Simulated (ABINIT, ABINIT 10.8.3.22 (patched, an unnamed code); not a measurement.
## CsBr (Pm-3m): G0W0 with ABINIT, start to end

Wanted: ground state, empty states, screening and self-energy for CsBr (Pm-3m).

Program: ABINIT 10.8.3.22 (patched build). Level of theory: PBE and many-body steps on it, plane waves. Results are calculated unless marked as measured.

Most raw output is cut from this account.

The database entry behind the starting cell differs from later determinations by our own check (0.1 to 0.3 % short, probably kX units), so it need not match the best structure at ambient conditions.

## 1. Starting point

The structure is cubic, space group Pm-3m (No. 221). Conventional cell: a = 4.286 Å, b = 4.286 Å, c = 4.286 Å, α = 90.00°, β = 90.00°, γ = 90.00°. Cs has 8 Br at 3.71 Å nearest. Nearest to Br lie 8 Cs at 3.71 Å. Farther neighbours and most contacts between anions are not listed.

The cell and positions come from the Crystallography Open Database and are kept as given unless a step says otherwise. Spin-orbit coupling is left out unless a step names it.

## 2. Ground state

This step: ABINIT 10.8.3.22 (patched build); DFT, PBE, plane waves, norm-conserving pseudopotentials.

The ground-state density comes first.

Contents of run.abi:

```
acell 3*1.0 Angstrom
rprim 
  4.286000000000 0.000000000000 0.000000000000
  0.000000000000 4.286000000000 0.000000000000
  0.000000000000 0.000000000000 4.286000000000
ntypat 2
znucl 55 35
natom 2
typat 1 2
xred 
  0.000000000000 0.000000000000 0.000000000000
  0.500000000000 0.500000000000 0.500000000000
pp_dirpath "pseudos"
pseudos "Cs.upf, Br.upf"
ecut 19
ngkpt 6 6 6
nshiftk 1
shiftk 0 0 0
kptopt 1
chksymbreak 0
nband 13
occopt 1
tolvrs 1e-10
nstep 60
prtwf 0
optforces 0
optstress 0
indata_prefix "in"
outdata_prefix "out"
tmpdata_prefix "tmp"
```

Launch:

```bash
$ abinit run.abi > log
```

Wall time 22 s (1 MPI rank of Arm Neoverse N1, shared host); peak memory 0.07 GiB.

Numbers from this step:

```yaml
total_energy: -1067.7480 eV
gap: 4.527 eV
k_of_the_valence_top: 0, 0, 0
k_of_the_conduction_bottom: 0, 0, 0
least_direct_gap: 4.527 eV
```

The gap is direct, at Γ.

## 3. Bands along the symmetry lines

Levels along a band path, at the cheap level, show where the edges lie and whether the meshes to come will hold them.

Contents of run.abi:

```
acell 3*1.0 Angstrom
rprim 
  4.286000000000 0.000000000000 0.000000000000
  0.000000000000 4.286000000000 0.000000000000
  0.000000000000 0.000000000000 4.286000000000
ntypat 2
znucl 55 35
natom 2
typat 1 2
xred 
  0.000000000000 0.000000000000 0.000000000000
  0.500000000000 0.500000000000 0.500000000000
pp_dirpath "pseudos"
pseudos "Cs.upf, Br.upf"
ecut 19
iscf -2
irdden 1
kptopt 0
nkpt 50
kpt 
  0.00000000 0.00000000 0.00000000
  0.00000000 0.06250000 0.00000000
  0.00000000 0.12500000 0.00000000
  0.00000000 0.18750000 0.00000000
  0.00000000 0.25000000 0.00000000
  0.00000000 0.31250000 0.00000000
  0.00000000 0.37500000 0.00000000
  0.00000000 0.43750000 0.00000000
  0.00000000 0.50000000 0.00000000
  0.06250000 0.50000000 0.00000000
  0.12500000 0.50000000 0.00000000
  0.18750000 0.50000000 0.00000000
  0.25000000 0.50000000 0.00000000
  0.31250000 0.50000000 0.00000000
  0.37500000 0.50000000 0.00000000
  0.43750000 0.50000000 0.00000000
  0.50000000 0.50000000 0.00000000
  0.43750000 0.43750000 0.00000000
  0.37500000 0.37500000 0.00000000
  0.31250000 0.31250000 0.00000000
  0.25000000 0.25000000 0.00000000
  0.18750000 0.18750000 0.00000000
  0.12500000 0.12500000 0.00000000
  0.06250000 0.06250000 0.00000000
  0.00000000 0.00000000 0.00000000
  0.06250000 0.06250000 0.06250000
  0.12500000 0.12500000 0.12500000
  0.18750000 0.18750000 0.18750000
  0.25000000 0.25000000 0.25000000
  0.31250000 0.31250000 0.31250000
  0.37500000 0.37500000 0.37500000
  0.43750000 0.43750000 0.43750000
  0.50000000 0.50000000 0.50000000
  0.43750000 0.50000000 0.43750000
  0.37500000 0.50000000 0.37500000
  0.31250000 0.50000000 0.31250000
  0.25000000 0.50000000 0.25000000
  0.18750000 0.50000000 0.18750000
  0.12500000 0.50000000 0.12500000
  0.06250000 0.50000000 0.06250000
  0.00000000 0.50000000 0.00000000
  0.50000000 0.50000000 0.50000000
  0.50000000 0.50000000 0.43750000
  0.50000000 0.50000000 0.37500000
  0.50000000 0.50000000 0.31250000
  0.50000000 0.50000000 0.25000000
  0.50000000 0.50000000 0.18750000
  0.50000000 0.50000000 0.12500000
  0.50000000 0.50000000 0.06250000
  0.50000000 0.50000000 0.00000000
istwfk *1
nband 15
nbdbuf 2
tolwfr 1e-08
nstep 40
prtwf 0
prtvol 0
indata_prefix "in"
outdata_prefix "out"
tmpdata_prefix "tmp"
```

Launch:

```bash
$ abinit run.abi > log
```

It took 39 s on 1 MPI rank; peak memory 0.08 GiB.

This step gave:

* gap: 4.527 eV
* k of the valence top: 0, 0, 0
* k of the conduction bottom: 0, 0, 0
* least direct gap: 4.527 eV

The gap is 4.527 eV, as in the run before at this level.

The electronic bands at the labelled points (eV, zero at the top of the highest filled band; v1 is the highest filled band, c1 the lowest empty one):

```
    point     v4     v3     v2     v1    c1    c2    c3    c4
        Γ  -6.36   0.00   0.00   0.00  4.53  4.93  4.93  9.15
  halfway  -6.31  -0.75  -0.10  -0.10  5.31  5.83  6.18  8.89
        X  -6.25  -1.32  -0.21  -0.21  5.94  7.32  7.78  8.19
  halfway  -6.22  -0.93  -0.42  -0.11  5.86  6.31  7.92  7.94
        M  -6.19  -0.57  -0.57   0.00  5.28  5.52  7.25  7.25
  halfway  -6.26  -0.78  -0.34  -0.10  5.78  6.14  6.97  7.98
        Γ  -6.36   0.00   0.00   0.00  4.53  4.93  4.93  9.15
  halfway  -6.53  -0.54  -0.54  -0.54  6.94  7.04  7.04  7.55
        R  -6.76  -1.17  -1.17  -1.17  8.34  8.34  8.34  9.17
  halfway  -6.52  -0.88  -0.73  -0.32  6.57  6.80  7.13  8.05
        X  -6.25  -1.32  -0.21  -0.21  5.94  7.32  7.78  8.19
jump to R  -6.76  -1.17  -1.17  -1.17  8.34  8.34  8.34  9.17
  halfway  -6.49  -0.88  -0.88  -0.66  6.72  6.88  7.59  7.59
        M  -6.19  -0.57  -0.57   0.00  5.28  5.52  7.25  7.25
```

## 4. Empty states on the mesh, 2×2×2 mesh, 147 bands

The sums over transitions need many empty states on a uniform mesh; this step solves for them.

Contents of run.abi:

```
acell 3*1.0 Angstrom
rprim 
  4.286000000000 0.000000000000 0.000000000000
  0.000000000000 4.286000000000 0.000000000000
  0.000000000000 0.000000000000 4.286000000000
ntypat 2
znucl 55 35
natom 2
typat 1 2
xred 
  0.000000000000 0.000000000000 0.000000000000
  0.500000000000 0.500000000000 0.500000000000
pp_dirpath "pseudos"
pseudos "Cs.upf, Br.upf"
ecut 19
ngkpt 2 2 2
nshiftk 1
shiftk 0 0 0
kptopt 1
chksymbreak 0
iscf -2
irdden 1
istwfk *1
nband 147
nbdbuf 12
tolwfr 1e-09
nstep 60
prtvol 0
indata_prefix "in"
outdata_prefix "out"
tmpdata_prefix "tmp"
```

Launch:

```bash
$ abinit run.abi > log
```

Elapsed: 64 s, on 1 MPI rank; peak memory 0.08 GiB.

Numbers from this step:

| Property | Result |
| --- | --- |
| gap | 4.527 eV |
| k of the valence top | 0, 0, 0 |
| k of the conduction bottom | 0, 0, 0 |
| least direct gap | 4.527 eV |
| k points computed | 4 |
| lowest point of the top converged band, above the valence top | 69.2854 eV |

On this mesh the gap is 4.527 eV.

## 5. Screening, 2×2×2 mesh, 135 bands, screening to 176.9 eV

The RPA dielectric matrix is built and inverted for each q.

This step: RPA screening on PBE, plane waves, norm-conserving pseudopotentials.

run.abi: that of step 4 with these lines changed.

```diff
@@ -20,10 +20,11 @@
 chksymbreak 0
-iscf -2
-irdden 1
 istwfk *1
-nband 147
-nbdbuf 12
-tolwfr 1e-09
-nstep 60
-prtvol 0
+occopt 1
+irdwfk 1
+optdriver 3
+nband 135
+ecuteps 6.5
+inclvkb 2
+awtr 1
+symchi 1
 indata_prefix "in"
```

Launch:

```bash
$ abinit run.abi > log
```

Elapsed: 31 s, on 1 MPI rank; peak memory 0.21 GiB.

This step gave:

- ε∞ with local fields, on this mesh, along the program's q direction: 3.376
- the same without local fields: 3.978
- plasma frequency: 16.74 eV
- plane waves in the screening matrix: 437

Local fields lower ε∞ by 15 %. On a Γ-centred mesh this coarse the value itself is usually too large, while a short band sum pulls it down.

## 6. Self-energy, 2×2×2 mesh, 135 bands, screening to 176.9 eV

The self-energy is evaluated for the states that the input lists, and the levels follow from it, in one-shot runs by the linearised quasiparticle equation.

This step: G0W0 on PBE, plane waves, norm-conserving pseudopotentials.

run.abi: that of step 5 with these lines changed.

```diff
@@ -23,8 +23,15 @@
 irdwfk 1
-optdriver 3
+optdriver 4
 nband 135
+gwcalctyp 0
+ecutsigx 19
+symsigma 1
+nkptgw 1
+kptgw 
+  0.0000000000 0.0000000000 0.0000000000
+bdgw 
+  6 11
 ecuteps 6.5
-inclvkb 2
-awtr 1
-symchi 1
+irdscr 1
+ppmodel 1
 indata_prefix "in"
```

Launch:

```bash
$ abinit run.abi > log
```

Elapsed: 51 s, on 1 MPI rank; peak memory 0.26 GiB.

This step gave:

```
G0W0 gap on the points computed              : 6.400 eV
starting gap on the mesh                     : 4.527 eV
k of the valence top                         : 0, 0, 0
k of the conduction bottom                   : 0, 0, 0
Z at the valence top                         : 0.809
Z at the conduction bottom                   : 0.848
least direct G0W0 gap on the computed points : 6.400 eV
```

The gap on the mesh goes from 4.53 eV to 6.40 eV, a correction of +1.87 eV.

Limits: finite bands, cutoff and mesh; no spin-orbit coupling; coarse k mesh. v1 is the top filled band, c1 the lowest empty one. The levels before and after the correction (eV, zero at the valence-band top of each column):

```
           conduction bottom  valence top
Kohn-Sham               4.53         0.00
     G0W0               6.40         0.00
```

```
             level  energy (eV)
Kohn-Sham  Γ v3-v1        0.000
Kohn-Sham     Γ c1        4.527
Kohn-Sham  Γ c2-c3        4.929
     G0W0  Γ v3-v1        0.000
     G0W0     Γ c1        6.400
     G0W0  Γ c2-c3        6.859
```

## 7. Where the time went

Times are wall times on 1 MPI rank of Arm Neoverse N1, shared host, good to a factor of about two.

```
                          step  time  share  memory (GiB)
                  ground state  22 s   11 %          0.07
bands along the symmetry lines  39 s   19 %          0.08
      empty states on the mesh  64 s   31 %          0.08
                     screening  31 s   15 %          0.21
                   self-energy  51 s   25 %          0.26
```

## 8. Outcome

```json
{
 "PBE gap": "4.53 eV, direct",
 "G0W0 gap on the mesh": "6.40 eV",
 "GW settings": "2×2×2 mesh, 135 bands, screening to 176.9 eV, Godby-Needs plasmon pole",
 "known limits": "not at the basis limit; no spin-orbit coupling; coarse k mesh"
}
```

G0W0 moves the gap on the mesh from 4.53 eV to 6.40 eV (+1.87 eV), with Z of 0.81 and 0.85 at the edges. Local fields lower the RPA ε∞ on this mesh from 3.98 to 3.38; a Γ-centred mesh this coarse tends to raise both, most where the direct gap is narrow, while a short band sum lowers them. Only 1 of the mesh's irreducible points was corrected, so a valley elsewhere could overtake. Bands and cutoff are finite, so the gap is not at the basis limit. The miss can reach some tenths of an eV and take either sign; the mesh is an error of its own. In the G0W0 run levels were corrected at 1 k point alone, so a gap called «on the mesh» is the least over those, and an edge elsewhere would be missed. The 2×2×2 mesh is coarse for this cell, which bears on the long-range parts of exchange and screening. The many-body steps are scalar-relativistic: spin-orbit coupling is not in them.

[Paths, hosts, dates, memory and timing lines, banners, echoed tables and standing remarks are left out of the program output.]

[Logs are printed without paths, hosts, clocks, repeated set-up lines and the standing remarks that a program may print on its own settings, such as how far it seeks lower states.]

[Runs of the session that timed out or met a known fault of the program may be left out.]

[Hosts, paths, dates, database ids (printed as entryN), source tags and the programs' standing remarks are cut or masked in the printed files.]

[G0W0 gaps are taken among the corrected bands and points alone; a level outside them can change the order at an edge.]

[Where the unnamed code stands beside ABINIT at settings called matched, ABINIT's density can come from a denser mesh and the files from another edition; pairs whose starting gaps differed by over 0.03 eV were left out, so agreement reads better than it is.]
